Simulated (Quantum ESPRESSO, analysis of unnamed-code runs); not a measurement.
# LiCl (Fm-3m):V_Cl, the line between charges +1/0 (Quantum ESPRESSO), part 2 of 2

How strongly does a change of charge (+1/0) at V_Cl couple to the lattice of LiCl (Fm-3m)? Model: a cell of 54 host atoms with 1 Cl taken out.

Quantum ESPRESSO 7.5; Quantum ESPRESSO plane-wave DFT, LDA, GBRV 1.5 LDA potentials; two charge states of a defect supercell and the line between their minima.

So far: The starting structure; Relaxation at charge +1; Relaxation at charge 0.

## (3) Relaxation at charge 0 (continued)

Level of this step: Quantum ESPRESSO plane-wave DFT, LDA, GBRV 1.5 LDA potentials; relaxation of all atoms of a defect supercell at fixed charge in a uniform background (Quantum ESPRESSO).

Step by step:

| step | energy less that of the first step (eV) |
| --- | --- |
| 0 | 0.0000 |
| 1 | -0.0078 |
| 2 | -0.0154 |
| 3 | -0.0252 |
| 4 | -0.0363 |
| 5 | -0.0448 |
| 6 | -0.0459 |
| 7 | -0.0466 |
| 8 | -0.0477 |
| 9 | -0.0491 |
| 10 | -0.0495 |
| 11 | -0.0497 |
| 12 | -0.0499 |
| 13 | -0.0501 |

The atoms that moved most (Å):

| atom | dx | dy | dz | length |
| --- | --- | --- | --- | --- |
| Cl31 | 0.027 | 0.054 | -0.004 | 0.060 |
| Cl16 | -0.036 | -0.017 | 0.014 | 0.042 |
| Cl45 | -0.022 | -0.025 | -0.019 | 0.038 |
| Cl22 | 0.030 | -0.013 | 0.009 | 0.034 |
| Cl26 | -0.018 | 0.025 | -0.013 | 0.034 |
| Cl14 | 0.006 | -0.027 | 0.019 | 0.033 |
| Cl43 | 0.007 | -0.004 | -0.031 | 0.032 |
| Li30 | 0.001 | 0.031 | 0.009 | 0.032 |

Levels next to the filling edge at the end (bands from 1, the run's own zero):

| spin | band | energy (eV) | filled by count |
| --- | --- | --- | --- |
| up | 128 | 1.928 | yes |
| up | 129 | 2.132 | yes |
| up | 130 | 2.132 | yes |
| up | 131 | 2.133 | yes |
| up | 132 | 6.198 | yes |
| up | 133 | 8.790 | no |
| up | 134 | 9.004 | no |
| up | 135 | 9.005 | no |
| up | 136 | 9.006 | no |
| up | 137 | 9.027 | no |
| down | 127 | 1.930 | yes |
| down | 128 | 1.931 | yes |
| down | 129 | 2.135 | yes |
| down | 130 | 2.135 | yes |
| down | 131 | 2.136 | yes |
| down | 132 | 7.013 | no |
| down | 133 | 8.796 | no |
| down | 134 | 9.021 | no |
| down | 135 | 9.022 | no |
| down | 136 | 9.022 | no |

From the first step to the last the energy fell by 0.050 eV, and the largest move was 0.06 Å (Cl31).

## (4) Single points along the line

The straight line between the two minima reduces the change of structure to one coordinate; points past both ends test how harmonic the wells are.

R(λ) = R₀ + λ (R₁ − R₀), centre of mass held: λ = 0 is the minimum of charge 0, λ = 1 that of charge +1. One of the runs, charge +1 at λ = 0:

Input file pw.in:

```
&CONTROL
  calculation = 'scf'
  prefix = 'pwscf'
  outdir = './tmp'
  pseudo_dir = './pseudo'
  tprnfor = .true.
  disk_io = 'low'
/
&SYSTEM
  ibrav = 0
  nat = 53
  ntyp = 2
  ecutwfc = 45
  ecutrho = 360
  nbnd = 139
  occupations = 'smearing'
  smearing = 'fd'
  degauss = 0.00073499
  tot_charge = 1
  nosym = .true.
/
&ELECTRONS
  conv_thr = 5d-08
  electron_maxstep = 100
  mixing_beta = 0.5
  startingpot = 'file'
  startingwfc = 'file'
/
ATOMIC_SPECIES
Li     6.9400 li_lda_v1.4.uspp.F.UPF
Cl    35.4500 cl_lda_v1.4.uspp.F.UPF
CELL_PARAMETERS angstrom
   0.0000000000    7.4438478534    7.4438478534
   7.4438478534    0.0000000000    7.4438478534
   7.4438478534    7.4438478534    0.0000000000
ATOMIC_POSITIONS crystal
Li    -0.0001948280    0.0006841834   -0.0006313507
Cl     0.1664912622    0.1669284503    0.1662426212
[... 25 atom lines left out ...]
Li     0.3332717394    0.3329247251    0.6668268189
[... 3 atom lines left out ...]
Li     0.3324165563    0.6671437647    0.3335443405
[... 1 atom line left out ...]
Li     0.3331203803    0.6671037727    0.6666777503
[... 9 atom lines left out ...]
Li     0.6662483692    0.3336874243    0.3326420758
[... 1 atom line left out ...]
Li     0.6669444808    0.3335787655    0.6667154055
[... 3 atom lines left out ...]
Li     0.6668350955    0.6672010504    0.3329443419
[... 2 atom lines left out ...]
Cl     0.8329134266    0.8335653917    0.8330468341
K_POINTS gamma
```

On the command line:

```
> OMP_NUM_THREADS=1 mpirun -n 4 pw.x -in pw.in > pw.out
```

The program printed:

```text
[shortened: banners, details of potentials and solvers, and blank lines are left out]
[banner, memory and clock lines left out]
     gamma-point specific algorithms are used
     bravais-lattice index     =            0
     lattice parameter (alat)  =      19.8935  a.u.
     unit-cell volume          =    5566.9723 (a.u.)^3
     number of atoms/cell      =           53
     number of atomic types    =            2
     number of electrons       =       262.00
     number of Kohn-Sham states=          139
     kinetic-energy cutoff     =      45.0000  Ry
     charge density cutoff     =     360.0000  Ry
     scf convergence threshold =      5.0E-08
     mixing beta               =       0.5000
     number of iterations used =            8  plain     mixing
     Exchange-correlation=  SLA  PZ   NOGX NOGC
                           (   1   1   0   0   0   0   0)
     crystal axes: (cart. coord. in units of alat)
               a(1) = (   0.000000   0.707107   0.707107 )
[...]
The initial density is read from file :
     ./tmp/pwscf.save/charge-density
     Self-consistent Calculation
     iteration #  1     ecut=    45.00 Ry     beta= 0.50
     total energy              =   -1257.91845124 Ry
     estimated scf accuracy    <      14.60670435 Ry
     iteration #  2     ecut=    45.00 Ry     beta= 0.50
[...]
total energy              =   -1258.89649551 Ry
     estimated scf accuracy    <       0.00000008 Ry
     iteration # 14     ecut=    45.00 Ry     beta= 0.50
[...]
k = 0.0000 0.0000 0.0000 ( 14238 PWs)   bands (ev):
   -40.6795 -40.6776 -40.6767 -40.6754 -40.6751 -40.6745 -40.0460 -40.0438
[...]
the Fermi energy is     2.9970 ev
!    total energy              =   -1258.89649553 Ry
     estimated scf accuracy    <          9.9E-10 Ry
[...]
convergence has been achieved in  14 iterations
     Forces acting on atoms (cartesian axes, Ry/au):
     atom    1 type  1   force =    -0.00008740    0.00010417   -0.00017324
[...]
Total force =     0.093970     Total SCF correction =     0.000081
```

Energies over each state's relaxed minimum (eV):

| λ | Q (amu½ Å) | charge +1 | charge 0 |
| --- | --- | --- | --- |
| -0.5 | -0.998 | 1.5325 | 0.1337 |
| 0 | 0.000 | 0.6881 | 0.0000 |
| 0.33 | 0.659 | 0.3142 | 0.0527 |
| 0.67 | 1.338 | 0.0792 | 0.2205 |
| 1 | 1.997 | 0.0000 | 0.4955 |
| 1.5 | 2.995 | 0.1826 | 1.1394 |

## (5) Configuration-coordinate diagram

Each curve is fitted by a parabola E = ½ Ω² Q² through its minimum; S = relaxation energy / ħΩ.

ΔQ = 1.997 amu½ Å, ΔR = 0.633 Å, modal mass 10.0 amu.

| state | ħΩ (meV) | relaxation energy (eV) | S | largest miss (meV) |
| --- | --- | --- | --- | --- |
| charge +1 | 37.9 | 0.688 | 18.18 | 11.7 |
| charge 0 | 32.5 | 0.495 | 15.24 | 9.0 |

## (6) What came out

- ΔQ: 2.00 amu½ Å
- relaxation energy of charge plus 1: 0.69 eV
- relaxation energy of charge 0: 0.50 eV
- Huang–Rhys factor of charge 0: 15.2

What this shows: The change of charge moves the atoms by ΔQ = 2.00 amu½ Å, and the cell's lattice takes up 0.69 eV (charge +1) and 0.50 eV (charge 0). From the minimum of charge 0 to that of charge +1 the largest moves are 0.24 to 0.25 Å, by 6 Li atoms, 2.5 Å from the defect's centre. These are differences at fixed charge from uncorrected cell energies; ions beyond the cell can't answer, so in an ionic host they are too small. No level is placed here, since that needs the host's edges and a correction. Limits: one start from small random displacements, which can miss a deeper distorted minimum; one cell of 53 atoms at the zone centre, images 10.5 Å apart; that one point can miss the host's band edges, so a level near an edge may be bound by the sampling alone; LDA makes the gap too small and tends to spread out bound carriers.

[Logs are printed without paths, hosts, clocks, repeated set-up lines and the standing remarks that a program may print on its own settings, such as how far it seeks lower states.]

[Hosts, paths, dates, database ids (printed as entryN), source tags and the programs' standing remarks are cut or masked in the printed files.]
